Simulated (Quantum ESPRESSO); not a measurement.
# Magnetic state of GdTlTe2 from several starts

Aim: find out which collinear order of GdTlTe2 costs least.

Method: PBE with U = 6 eV on Gd f (atomic projectors); plane waves with SSSP 1.3 efficiency PBE potentials, no spin-orbit coupling, in Quantum ESPRESSO 7.5.

**1. The structure**

It takes space group R-3m (No. 166, trigonal). The conventional cell has a = 4.492 Å, b = 4.492 Å, c = 24.386 Å, α = 90.00°, β = 90.00°, γ = 120.00°. Nearest to Gd lie 6 Te at 3.13 Å. Nearest to Tl lie 6 Te at 3.48 Å. Nearest to Te lie 3 Gd at 3.13 Å and 3 Tl at 3.48 Å. Farther neighbours and most contacts between anions are not listed.

The cell comes from Materials Project 2023-11-01, a database of computed structures, and need not be the stable phase.

**2. Run 1 (ferro +)**

The signs are those of the starting moments on the seeded atoms, the atoms that are given a moment.

Contents of pw.in:

```
&CONTROL
  calculation = 'scf'
  prefix = 'pwscf'
  outdir = './tmp'
  pseudo_dir = './pseudo'
  disk_io = 'nowf'
/
&SYSTEM
  ibrav = 0
  nat = 4
  ntyp = 3
  ecutwfc = 50
  ecutrho = 400
  nbnd = 34
  occupations = 'smearing'
  smearing = 'fd'
  degauss = 0.00734986
  nspin = 2
  starting_magnetization(1) = 0.3889
  starting_magnetization(2) = 0
  starting_magnetization(3) = 0
/
&ELECTRONS
  conv_thr = 8d-09
  electron_maxstep = 150
  mixing_beta = 0.3
/
ATOMIC_SPECIES
Gd    157.2500 Gd.paw.z_18.atompaw.wentzcovitch.v1.2.upf
Tl    204.3800 Tl_pbe_v1.2.uspp.F.UPF
Te    127.6000 Te_pbe_v1.uspp.F.UPF
CELL_PARAMETERS angstrom
   2.2461994078    1.2968438328    8.1286502263
  -2.2461994078    1.2968438328    8.1286502263
   0.0000000000   -2.5936876655    8.1286502263
ATOMIC_POSITIONS crystal
Gd      0.0000000000    0.0000000000    0.0000000000
Tl      0.5000000000    0.5000000000    0.5000000000
Te      0.7384081000    0.7384081000    0.7384081000
Te      0.2615919000    0.2615919000    0.2615919000
K_POINTS automatic
6 6 6 0 0 0
HUBBARD {atomic}
U Gd-4f 6.0000
```

Launch:

```
> OMP_NUM_THREADS=1 mpirun -n 4 pw.x -nk 4 -in pw.in > pw.out
```

Log:

```text
Program PWSCF v.7.5 starts

     file Gd.paw.z_18.atompaw.wentzcovitch.v1.2.upf: wavefunction(s)  6S 0P 5D 0D 4F 0F renormalized
     Message from routine setup:
     using ibrav=0 with symmetry is DISCOURAGED, use correct ibrav instead

     K-points division:     npool     =       4
     Subspace diagonalization in iterative solution of the eigenvalue problem:

     G-vector sticks info
     --------------------
     sticks:   dense  smooth     PW     G-vecs:    dense   smooth      PW
     Sum        4189    2113    629               129295    45759    7629

     Using Slab Decomposition

     bravais-lattice index     =            0
     lattice parameter (alat)  =      16.1239  a.u.
     unit-cell volume          =     958.7432 (a.u.)^3
     number of atoms/cell      =            4
     number of atomic types    =            3
     number of electrons       =        43.00
     number of Kohn-Sham states=           34
     kinetic-energy cutoff     =      50.0000  Ry
     charge density cutoff     =     400.0000  Ry
     scf convergence threshold =      8.0E-09
     mixing beta               =       0.3000
     number of iterations used =            8  plain     mixing
     Exchange-correlation= SLA  PW   PBE  PBE
                           (   1   4   3   4   0   0   0)
     Hubbard projectors: atomic
     Hubbard parameters of DFT+U (Dudarev formulation) in eV:
     U(Gd-4f) =  6.0000

     Internal variables: lda_plus_u =T, lda_plus_u_kind = 0

     Internal variables: orbital_resolved =F, hub_pot_fix =F, apply_U = F

     celldm(1)=  16.123935  celldm(2)=   0.000000  celldm(3)=   0.000000
     celldm(4)=   0.000000  celldm(5)=   0.000000  celldm(6)=   0.000000

     crystal axes: (cart. coord. in units of alat)
               a(1) = (   0.263255   0.151990   0.952678 )
               a(2) = (  -0.263255   0.151990   0.952678 )
               a(3) = (   0.000000  -0.303980   0.952678 )

     reciprocal axes: (cart. coord. in units 2 pi/alat)
               b(1) = (  1.899301  1.096562  0.349891 )
               b(2) = ( -1.899301  1.096562  0.349891 )
               b(3) = ( -0.000000 -2.193124  0.349891 )

     PseudoPot. # 1 for Gd read from file:
     Gd.paw.z_18.atompaw.wentzcovitch.v1.2.upf
     Pseudo is Projector augmented-wave + core cor, Zval = 18.0
     Generated using ATOMPAW code
     Shape of augmentation charge: BESSEL
     Using radial grid of 1110 points,  8 beta functions with:
                l(1) =   0
                l(2) =   0
                l(3) =   1
                l(4) =   1
                l(5) =   2
                l(6) =   2
                l(7) =   3
                l(8) =   3
     Q(r) pseudized with 0 coefficients

     PseudoPot. # 2 for Tl read from file:
     Tl_pbe_v1.2.uspp.F.UPF
     Pseudo is Ultrasoft + core correction, Zval = 13.0
     Generated by new atomic code, or converted to UPF format
     Using radial grid of  899 points,  6 beta functions with:
                l(1) =   0
                l(2) =   0
                l(3) =   1
                l(4) =   1
                l(5) =   2
                l(6) =   2
     Q(r) pseudized with  6 coefficients,  rinner =    1.100   1.100   1.100
                                                       1.100   1.100

     PseudoPot. # 3 for Te read from file:
     Te_pbe_v1.uspp.F.UPF
     Pseudo is Ultrasoft + core correction, Zval =  6.0
     Generated by new atomic code, or converted to UPF format
     Using radial grid of  891 points,  5 beta functions with:
                l(1) =   0
                l(2) =   0
                l(3) =   1
                l(4) =   1
                l(5) =   2
     Q(r) pseudized with  6 coefficients,  rinner =    1.800   1.800   1.800
                                                       1.800   1.800

     atomic species   valence    mass     pseudopotential
     Gd               18.00   157.25000     Gd( 1.00)
     Tl               13.00   204.38000     Tl( 1.00)
     Te                6.00   127.60000     Te( 1.00)

     Starting magnetic structure
     atomic species   magnetization
     Gd              0.389
     Tl              0.000
     Te              0.000

     12 Sym. Ops., with inversion, found

   Cartesian axes

     site n.     atom                  positions (alat units)
         1        Gd     tau(   1) = (   0.0000000   0.0000000   0.0000000  )
         2        Tl     tau(   2) = (   0.0000000   0.0000000   1.4290175  )
         3        Te     tau(   3) = (  -0.0000000   0.0000000   2.1103961  )
         4        Te     tau(   4) = (   0.0000000   0.0000000   0.7476388  )

     number of k points=    32  Fermi-Dirac smearing, width (Ry)=  0.0073
                       cart. coord. in units 2pi/alat
        k(    1) = (   0.0000000   0.0000000   0.0000000), wk =   0.0046296
        k(    2) = (  -0.0000000  -0.3655207   0.0583151), wk =   0.0277778
        k(    3) = (  -0.0000000  -0.7310414   0.1166303), wk =   0.0277778
        k(    4) = (   0.0000000   1.0965621  -0.1749454), wk =   0.0138889
        k(    5) = (  -0.3165502  -0.1827603   0.1166303), wk =   0.0277778
        [... 27 further k-points ...]

     Dense  grid:   129295 G-vectors     FFT dimensions: ( 108, 108, 108)

     Smooth grid:    45759 G-vectors     FFT dimensions: (  75,  75,  75)

     Generating pointlists ...
     new r_m :   0.1513 (alat units)  2.4388 (a.u.) for type    1
     new r_m :   0.1681 (alat units)  2.7099 (a.u.) for type    2
     new r_m :   0.1513 (alat units)  2.4388 (a.u.) for type    3

     Initial potential from superposition of free atoms

     starting charge      42.9895, renormalised to      43.0000

     negative rho (up, down):  2.528E-02 2.529E-02

     STARTING HUBBARD OCCUPATIONS:

     =================== HUBBARD OCCUPATIONS ===================
     ------------------------ ATOM    1 ------------------------
     Tr[ns(  1)] (up, down, total) =   7.00000  0.00000  7.00000
     Atomic magnetic moment for atom   1 =   7.00000
     [... lines left out ...]
     Number of occupied Hubbard levels =    7.0000

     Atomic wfc used for Hubbard projectors are NOT orthogonalized

     Starting wfcs are   49 randomized atomic wfcs
     Checking if some PAW data can be deallocated...

     Self-consistent Calculation

     iteration #  1     ecut=    50.00 Ry     beta= 0.30
     Davidson diagonalization with overlap
     ethr =  1.00E-02,  avg # of iterations =  2.6

     =================== HUBBARD OCCUPATIONS ===================
     ------------------------ ATOM    1 ------------------------
     Tr[ns(  1)] (up, down, total) =   7.01121  0.04556  7.05677
     Atomic magnetic moment for atom   1 =   6.96565
     [... lines left out ...]
     Number of occupied Hubbard levels =    7.0568

     Threshold (ethr) on eigenvalues was too large:
     Diagonalizing with lowered threshold

     Davidson diagonalization with overlap
     ethr =  7.92E-04,  avg # of iterations =  2.5

     negative rho (up, down):  2.525E-02 2.520E-02

     total energy              =    -882.12211008 Ry
     estimated scf accuracy    <       0.34273430 Ry

     total magnetization       =     7.01 Bohr mag/cell
     absolute magnetization    =     7.65 Bohr mag/cell

     iteration #  2     ecut=    50.00 Ry     beta= 0.30
     Davidson diagonalization with overlap
     ethr =  7.97E-04,  avg # of iterations =  3.1

     negative rho (up, down):  2.522E-02 2.513E-02

     total energy              =    -882.23000504 Ry
     estimated scf accuracy    <       0.13707190 Ry

     total magnetization       =     7.01 Bohr mag/cell
     absolute magnetization    =     7.59 Bohr mag/cell

     iteration #  3     ecut=    50.00 Ry     beta= 0.30
     Davidson diagonalization with overlap
     ethr =  3.19E-04,  avg # of iterations =  1.9

     negative rho (up, down):  2.519E-02 2.507E-02

     total energy              =    -882.26192630 Ry
     estimated scf accuracy    <       0.03208277 Ry

     total magnetization       =     7.01 Bohr mag/cell
     absolute magnetization    =     7.51 Bohr mag/cell

     [... further iterations left out ...]

     iteration # 10     ecut=    50.00 Ry     beta= 0.30
     Davidson diagonalization with overlap
     ethr =  1.17E-09,  avg # of iterations =  3.4

     negative rho (up, down):  2.510E-02 2.503E-02

     total energy              =    -882.26619821 Ry
     estimated scf accuracy    <       0.00000009 Ry

     total magnetization       =     7.00 Bohr mag/cell
     absolute magnetization    =     7.30 Bohr mag/cell

     iteration # 11     ecut=    50.00 Ry     beta= 0.30
     Davidson diagonalization with overlap
     ethr =  2.14E-10,  avg # of iterations =  3.5

     negative rho (up, down):  2.510E-02 2.504E-02

     total energy              =    -882.26619852 Ry
     estimated scf accuracy    <       0.00000001 Ry

     total magnetization       =     7.00 Bohr mag/cell
     absolute magnetization    =     7.30 Bohr mag/cell

     iteration # 12     ecut=    50.00 Ry     beta= 0.30
     Davidson diagonalization with overlap
     ethr =  3.25E-11,  avg # of iterations =  4.3

     negative rho (up, down):  2.510E-02 2.504E-02

     total energy              =    -882.26619867 Ry
     estimated scf accuracy    <       0.00000001 Ry

     total magnetization       =     7.00 Bohr mag/cell
     absolute magnetization    =     7.30 Bohr mag/cell

     iteration # 13     ecut=    50.00 Ry     beta= 0.30
     Davidson diagonalization with overlap
     ethr =  3.25E-11,  avg # of iterations =  1.6

     negative rho (up, down):  2.510E-02 2.504E-02

     Magnetic moment per site  (integrated on atomic sphere of radius R)
     atom   1 (R=0.151)  charge= 15.6425  magn=  7.0611
     atom   2 (R=0.168)  charge= 11.7180  magn= -0.0121
     atom   3 (R=0.151)  charge=  4.2976  magn= -0.0470
     atom   4 (R=0.151)  charge=  4.2976  magn= -0.0470

     End of self-consistent calculation

     =================== HUBBARD OCCUPATIONS ===================
     ------------------------ ATOM    1 ------------------------
     Tr[ns(  1)] (up, down, total) =   7.01121  0.03239  7.04360
     Atomic magnetic moment for atom   1 =   6.97882
     [... lines left out ...]
     Number of occupied Hubbard levels =    7.0436

     [... lines left out ...]
     the Fermi energy is     7.7114 ev

!    total energy              =    -882.26619877 Ry
     estimated scf accuracy    <          3.6E-09 Ry
     smearing contrib. (-TS)   =      -0.00018558 Ry
     internal energy E=F+TS    =    -882.26601319 Ry

     The total energy is F=E-TS. E is the sum of the following terms:
     one-electron contribution =    -183.90166400 Ry
     hartree contribution      =     116.02036254 Ry
     xc contribution           =    -114.59658328 Ry
     ewald contribution        =    -234.23961793 Ry
     Hubbard energy            =       0.00461536 Ry
     one-center paw contrib.   =    -465.55312588 Ry

     total magnetization       =     7.00 Bohr mag/cell
     absolute magnetization    =     7.30 Bohr mag/cell

     convergence has been achieved in  13 iterations

=------------------------------------------------------------------------------=
   JOB DONE.
=------------------------------------------------------------------------------=
```

Run time: 1.8 min. Hardware: 4 MPI ranks of AMD EPYC 9R45, shared host; peak memory 2.2 GiB.

Spin moment in the atom's sphere by atom:

```
atom  spin moment in the atom's sphere (μB)
 Gd1                                   7.06
 Tl2                                  -0.01
 Te3                                  -0.05
 Te4                                  -0.05
```

This step gave:

| Quantity | Value |
| --- | --- |
| smearing term TS | 0.002525 eV |
| magnetization | 7.002 μB |
| absolute magnetization | 7.298 μB |
| final state | ferromagnetic |

[end of part 1 of 2]

[Logs and program files are shortened in this print: banners, set-up blocks, solver, clock and traceback lines can be left out without a mark of their own.]

[Logs are printed without paths, hosts, clocks, repeated set-up lines and the standing remarks that a program may print on its own settings, such as how far it seeks lower states.]

[Hosts, paths, dates, database ids (printed as entryN), source tags and the programs' standing remarks are cut or masked in the printed files.]

[Where a cell is said to come from a database of computed structures, the database is the Materials Project.]
